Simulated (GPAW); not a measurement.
## Bands by layer and vacuum level of monolayer T-PtSe2

Aim: the bands that angle-resolved photoemission would see on monolayer T-PtSe2, and the vacuum level. Spin–orbit coupling is left out of the bands unless a step names it.

What experiments report for this system:
- Core-level shift, Se 3d shift between 1H and 1T PtSe2 (magnitude; sign not stated in text): 0.4 eV (in-situ synchrotron XPS; 1T monolayer on Pt(111) annealed at 400 C to the 1H/1T pattern; Mixed 1H/1T film with Se loss on Pt(111); new peaks assigned to 1H by analogy with MoTe2; sign of shift not stated.). “Intrinsically patterned two-dimensional materials for selective adsorption of molecules and nanoclusters”, 2020, arxiv:2004.02433.
- Band energy, valence band maximum of the first layer, energy below the Fermi level: 1.47 eV (scanning tunnelling spectroscopy; MBE-grown first layer on HOPG; 77 K; Relative to the Fermi level, which depends on substrate and doping; not an intrinsic band energy). “Precise Layer-Dependent Electronic Structure of MBE-Grown PtSe2”, 2021, arxiv:2105.03334.
- Band energy, conduction band minimum above the Fermi level, 1 ML: 0.24 eV (scanning tunnelling spectroscopy; MBE-grown monolayer islands on bilayer graphene; relative to Fermi level, set by substrate work function and charge transfer from graphene; average over islands). “Atomic-layer controlled THz Spintronic emission from Epitaxially grown Two dimensional PtSe2/ferromagnet heterostructures”, 2023, arxiv:2305.06895.

Program: GPAW 26.7.0. Level of theory: DFT, PBE, PAW datasets of GPAW, plane waves, scalar-relativistic, in the first sound run; inputs show where later runs differ. Results are calculated unless marked as measured.

The database entry behind the starting cell has ideal inner coordinates that were not refined, so it need not match the best structure at ambient conditions.

## 1. The starting structure

Symmetry: P-3m1, No. 164, trigonal system. Conventional cell: a = 3.724 Å, b = 3.724 Å, c = 5.062 Å, α = 90.00°, β = 90.00°, γ = 120.00°. Nearest to Pt lie 6 Se at 2.49 Å. Nearest to Se lie 3 Pt at 2.49 Å. Farther neighbours and most contacts between anions are not listed.

Coordinates:

```xyz
3
Lattice="3.7240 0.0000 0.0000 -1.8620 3.2251 0.0000 0.0000 0.0000 5.0620" Properties=species:S:1:pos:R:3 pbc="T T T"
Pt    0.0000    0.0000    0.0000
Se    1.8620    1.0750    3.7965
Se    0.0000    2.1501    1.2655
```

## 2. The crystal that the slab is cut from

The crystal itself, as given and without relaxation, is the reference for what the surface changes.

run.py reads:

```python
import json
import numpy as np
from ase import Atoms
from ase.parallel import paropen
from gpaw import GPAW, PW, FermiDirac, Mixer, MixerDif, setup_paths

atoms = Atoms(['Pt', 'Se', 'Se'],
              cell=[[3.724, 0.0, 0.0], [-1.862, 3.225079, 0.0], [0.0, 0.0, 5.062]],
              scaled_positions=[[0.0, 0.0, 0.0], [0.666667, 0.333333, 0.75], [0.333333, 0.666667, 0.25]],
              pbc=(True, True, True))
params = dict(mode=PW(420),
              xc='PBE',
              kpts={'size': (12, 12, 6), 'gamma': True},
              occupations=FermiDirac(0.02),
              nbands=-12,
              maxiter=200,
              txt='gs.txt')
atoms.calc = calc = GPAW(**params)
atoms.get_potential_energy()
ef = calc.get_fermi_level()
nk, ns = len(calc.get_ibz_k_points()), calc.get_number_of_spins()
out = dict(free=atoms.get_potential_energy(force_consistent=True), ef=ef, nel=calc.get_number_of_electrons(), cell=atoms.cell[:], frac=atoms.get_scaled_positions(wrap=False),
           eig=[[calc.get_eigenvalues(k, s) for k in range(nk)] for s in range(ns)], forces=atoms.get_forces(apply_constraint=False))
out['site_potential'] = calc.get_atomic_electrostatic_potentials()
dense = calc.fixed_density(kpts={'size': (12, 12, 8), 'gamma': True}, txt='dos.txt')
out['eig_dense'] = [[dense.get_eigenvalues(k, s) for k in range(len(dense.get_ibz_k_points()))] for s in range(ns)]
dos = dense.dos(shift_fermi_level=False)
e = ef + np.arange(-30, 12, 0.05)
out['e'], out['dos'] = e - ef, dos.raw_dos(e, width=0.1)
with paropen('out.json', 'w') as f:
    json.dump(out, f, default=lambda a: a.tolist())
```

On the command line:

```sh
> OMP_NUM_THREADS=1 mpirun -n 4 gpaw python run.py > run.log
```

Numbers of over 12 decimals in the logs are rounded to 6 here.

The program printed:

```text
__  _  _
 | _ |_)|_||  |
 |__||  | ||/\| - 26.7.0

units:  Angstrom and eV
cores:  4
OpenMP: True

Versions:

Paths:

Git-hashes:

OMP_NUM_THREADS: 1

Environment variables:
  GPAW_CPUPY:          False
  GPAW_DEBUG:          False
  GPAW_MPI_BACKEND:    cgpaw
  GPAW_MPI_OPTIONS:    None
  GPAW_NO_C_EXTENSION: False
  GPAW_NO_GPU_MPI:     False
  GPAW_TRACE:          False
  GPAW_USE_GPUS:       False

Input parameters:
  mode=PW(ecut=420.0),
  kpts=MonkhorstPack(size=(12, 12, 6), gamma=True),
  maxiter=200,
  nbands=-12,
  occupations=Occupations(name='fermi-dirac', width=0.02, fixmagmom=False),
  xc=XC(name='PBE')

Diagonalizing LCAO Hamiltonian
Converting LCAO to pw mode

            Se

        Se

       Pt

Atoms  # Å, Bohr magnetons
|   | symbol |         x |        y |        z |    initial magnetic moments |
|---|--------|-----------|----------|----------|-----------------------------|
| 0 |     Pt |  0.000000 | 0.000000 | 0.000000 | ( 0.0000,  0.0000,  0.0000) |
| 1 |     Se |  1.862002 | 1.075025 | 3.796500 | ( 0.0000,  0.0000,  0.0000) |
| 2 |     Se | -0.000002 | 2.150054 | 1.265500 | ( 0.0000,  0.0000,  0.0000) |

Unit cell  # Å
| periodic |         x |        y |        z |  lengths |     angles |
|----------|-----------|----------|----------|----------|------------|
|      yes |  3.724000 | 0.000000 | 0.000000 | 3.724000 |  90.000000 |
|      yes | -1.862000 | 3.225079 | 0.000000 | 3.724000 |  90.000000 |
|      yes |  0.000000 | 0.000000 | 5.062000 | 5.062000 | 119.999997 |

Number of symmetries: 2
Symmetry operations  # r_c * U_cc + t_c -> r_c
|   | kind |            matrix            |
|---|------|------------------------------|
| 0 |  E   |  1, 0, 0,  0, 1, 0,  0, 0, 1 |
| 1 |  i   | -1, 0, 0,  0,-1, 0,  0, 0,-1 |

BZ-sampling:
  Number of BZ points: 864
  Number of IBZ points: 436

  Monkhorst-Pack size: [12, 12, 6]
  Monkhorst-Pack shift: [0.041667, 0.041667, 0.083333]

K-points  # in reciprocal-cell coordinates
|     |                                coordinates |     weight |
|-----|--------------------------------------------|------------|
|   0 | ( -0.00000000,  -0.00000000,   0.00000000) | 0.00115741 |
|   1 | ( -0.00000000,  -0.00000000,   0.16666667) | 0.00231481 |
|   2 | ( -0.00000000,  -0.00000000,   0.33333333) | 0.00231481 |
|   3 | ( -0.00000000,  -0.00000000,   0.50000000) | 0.00115741 |
|   4 | ( -0.00000000,   0.08333333,  -0.33333333) | 0.00231481 |
|   5 | ( -0.00000000,   0.08333333,  -0.16666667) | 0.00231481 |
|   6 | ( -0.00000000,   0.08333333,   0.00000000) | 0.00231481 |
|   7 | ( -0.00000000,   0.08333333,   0.16666667) | 0.00231481 |
|   8 | ( -0.00000000,   0.08333333,   0.33333333) | 0.00231481 |
|   9 | ( -0.00000000,   0.08333333,   0.50000000) | 0.00231481 |
| ... |                                            |            |
| 435 | (  0.50000000,   0.50000000,   0.50000000) | 0.00115741 |

Plane wave coefficients: 1205
Cutoff: 420.0 eV

Spin-components: 1 (collinear spins)
Bands:           26
Projectors:      16
Spin-degeneracy: 2
Datatype:        complex128

  Storage: CPU
  Wave functions: 218_558_080 bytes (54_639_520 per core)
  Projectors: 193_339_840 bytes (48_334_960 per core)

Parallelization:
  kpt:    4
  domain: 1
  band:   1

Density:
  Valence electrons: 28.0
  Components: 1
  Grid points: [18 18 24]
  Charge: 0.0  # |e|

Potential:
  Grid points: [18 18 24]

species:
  Pt:
    name:    Platinum
    Z:       78.0
    valence: 16
    core:    62
    charge:  0.0  # [|e|]
    file:    Pt.PBE.gz
    compensation charges:
      type: gauss
      rc: 0.41  # [Å]
      lmax: 2
    cutoffs:
      filter: 2.26  # [Å]
      core: 2.26  # [Å]
    projectors
    | kind |    occ | energy [eV] | rcut [Å] |
    |------|--------|-------------|----------|
    |   6s |  1.000 |      -5.628 |    1.307 |
    |   5p |  6.000 |     -56.051 |    1.371 |
    |   6p |  0.000 |      -0.845 |    1.371 |
    |   5d |  9.000 |      -6.153 |    1.307 |
    |    s |        |      21.583 |    1.307 |
    |    d |        |      21.058 |    1.307 |

    Using partial waves for Pt as LCAO basis

  Se:
    name:    Selenium
    Z:       34.0
    valence: 6
    core:    28
    charge:  0.0  # [|e|]
    file:    Se.PBE.gz
    compensation charges:
      type: gauss
      rc: 0.27  # [Å]
      lmax: 2
    cutoffs:
      filter: 1.77  # [Å]
      core: 2.67  # [Å]
    projectors
    | kind |    occ | energy [eV] | rcut [Å] |
    |------|--------|-------------|----------|
    |   4s |  2.000 |     -17.277 |    0.847 |
    |   4p |  4.000 |      -6.512 |    1.005 |
    |    s |        |       9.935 |    0.847 |
    |    p |        |      20.699 |    1.005 |
    |    d |        |       0.000 |    0.847 |

    Using partial waves for Se as LCAO basis

Reference energy: -632582.427029  # eV

eigensolver:
  PPCG
  Converge bands: occupied
  niter=2

density mixing:
  MSR1-Mixer
  Pratt-step length: 0.05
  Maximum mixing coefficient: 0.75
  Old densities: 10
  SVD Regularization: 0.005
  Good broyden scale: 1.0
  Trust region scale: 1.0
  Backstep threshold: 4.0
  History deletion threshold: 6.0
  Fourier metric: weight=20.0, sigma=0.015

occupation numbers:
  Fermi-Dirac:
    width: 0.0200  # eV

poisson solver:
  ecut: 3360.0  # eV

xc functional:
  name: PBE with 2 nearest neighbor stencil

Initialization done in: 2.294 s

convergence criteria:
- Maximum [total energy] change in last 3 cyles: 0.0005 eV / valence electron
- Maximum integral of absolute [dens]ity change: 0.0001 electrons / valence electron
- Maximum integral of absolute [eigenst]ate change: 4e-08 eV^2 / valence electron
maximum number of iterations: 200

SCF iterations
|iter     |     time |      energy | eigst |  dens |
|---------|----------|-------------|-------|-------|
|iter:   1|       0s |  -15.336072 | +0.09 |       |
|iter:   2|       6s |  -14.996856 | -2.13 | -1.13 |
|iter:   3|      13s |  -14.469320 | -1.91 | -1.19 |
|iter:   4|      19s |  -14.447672 | -3.36 | -1.60 |
|iter:   5|      25s |  -14.434741 | -3.40 | -1.84 |
|iter:   6|      32s |  -14.434714c| -4.57 | -2.64 |
|iter:   7|      38s |  -14.434780c| -5.11 | -3.17 |
|iter:   8|      44s |  -14.434785c| -6.69 | -3.92 |
|iter:   9|      50s |  -14.434785c| -7.74c| -4.50c|

Converged in 9 steps
SCF loop duration: 56.606 s (6.290 s/step)
Energy contributions relative to reference atoms: (reference = -632582.427029)

Energy contributions:
  Kinetic:          12.047494
  Coulomb:         -12.730595
  Zero:             -0.606062
  External:          0.000000
  Xc:              -13.145021
  Entropy:          -0.001201
  Spinorbit:         0.000000
  ----------------------------
  Free energy:     -14.435385
  Extrapolated:    -14.434785

dipole moment: (-6.415223, -11.111494, -17.440312)  # |e|*Ang

Fermi level: 8.433
Eigenvalues  # (at kpt = [-0.000, -0.000, 0.000])
| band index |      eig [eV] | occ [0-2] |
|------------|---------------|-----------|
|          0 |       -45.537 |     2.000 |
|        ... |               |           |
|          5 |         1.188 |     2.000 |
|          6 |         1.899 |     2.000 |
|          7 |         1.899 |     2.000 |
|          8 |         4.330 |     2.000 |
|          9 |         4.330 |     2.000 |
|         10 |         5.786 |     2.000 |
|         11 |         7.310 |     2.000 |
|         12 |         7.310 |     2.000 |
|         13 |         8.778 |     0.000 |
|         14 |         9.819 |     0.000 |
|         15 |         9.819 |     0.000 |
|         16 |        11.997 |     0.000 |
|         17 |        12.621 |     0.000 |
|         18 |        15.696 |     0.000 |
|         19 |        15.696 |     0.000 |
|         20 |        20.229 |     0.000 |
|        ... |               |           |
|         25 |        21.026 |     0.000 |

No gap
No difference between direct/indirect transitions

Forces  # eV/Ang
|        x |        y |        z |
|----------|----------|----------|
|  0.00000 |  0.00000 |  0.00000 |  # Pt   0
| -0.00002 |  0.00003 | -0.59174 |  # Se   1
|  0.00002 | -0.00003 |  0.59174 |  # Se   2

Force computation time: 0.307  # s

timing:  # [seconds]
  Total:  104.708  # ━━━━━━━━━━━━━━━━━━━━━━━━━━━━━━━━━━━━━━━━━━━━━━━━━━━━━━━━
  Init:     1.898  # ━
  SCF:     56.606  # ━━━━━━━━━━━━━━━━━━━━━━━━━━━━━━╸
  Forces:   0.307  #

Max RSS: 372.031  # MiB
```

Wall time 1.8 min (4 MPI ranks of Arm Neoverse V1, shared host); 7.1 min of CPU time.

This step gave:

```
free energy            : -14.44 eV
Fermi energy           : 8.433 eV
DOS at the Fermi level : 0.876 states/eV/cell
```

The DOS has structure finer than the step of the table below, so its rows give means over 0.5 eV, whole bins alone (the curve runs from -16.9 to 7.9 eV). Peaks (eV: height): -13.70: 4.42, -6.90: 3.23, -6.20: 4.65, -4.60: 4.86, -3.50: 6.63, -2.00: 3.05, 1.50: 2.96.

Table of DOS by E, zero at the Fermi level; means over each step:

| E (eV) | DOS (states/eV/cell) |
| --- | --- |
| -16.5 | 0 |
| -16.0 | 0.0126 |
| -15.5 | 0.346 |
| -15.0 | 0.755 |
| -14.5 | 1.03 |
| -14.0 | 2.77 |
| -13.5 | 2.76 |
| -13.0 | 0.337 |
| -12.5 | 2.5e-4 |
| -12.0 | 0 |
| -11.5 | 0 |
| -11.0 | 0 |
| -10.5 | 0 |
| -10.0 | 0 |
| -9.5 | 0 |
| -9.0 | 0 |
| -8.5 | 0 |
| -8.0 | 0.0122 |
| -7.5 | 0.687 |
| -7.0 | 2.24 |
| -6.5 | 3.28 |
| -6.0 | 3.94 |
| -5.5 | 2.19 |
| -5.0 | 2.75 |
| -4.5 | 3.87 |
| -4.0 | 1.38 |
| -3.5 | 4.49 |
| -3.0 | 2.36 |
| -2.5 | 2.52 |
| -2.0 | 2.73 |
| -1.5 | 1.96 |
| -1.0 | 0.854 |
| -0.5 | 0.572 |
| 0.0 | 0.839 |
| 0.5 | 1.47 |
| 1.0 | 2.13 |
| 1.5 | 2.64 |
| 2.0 | 1.07 |
| 2.5 | 0.0228 |
| 3.0 | 0 |
| 3.5 | 0.00935 |
| 4.0 | 0.427 |
| 4.5 | 1.56 |
| 5.0 | 1.56 |
| 5.5 | 1.36 |
| 6.0 | 1.47 |
| 6.5 | 1.09 |
| 7.0 | 1.45 |
| 7.5 | 2.04 |

[end of part 1 of 5]

[Logs are printed without paths, hosts, clocks, repeated set-up lines and the standing remarks that a program may print on its own settings, such as how far it seeks lower states.]

[Hosts, paths, dates, database ids (printed as entryN), source tags and the programs' standing remarks are cut or masked in the printed files.]

[Maps of the electrostatic potential energy from the unnamed code leave out the sawtooth potential of an applied field or a dipole correction, so their vacuum need not be flat; work functions include it.]
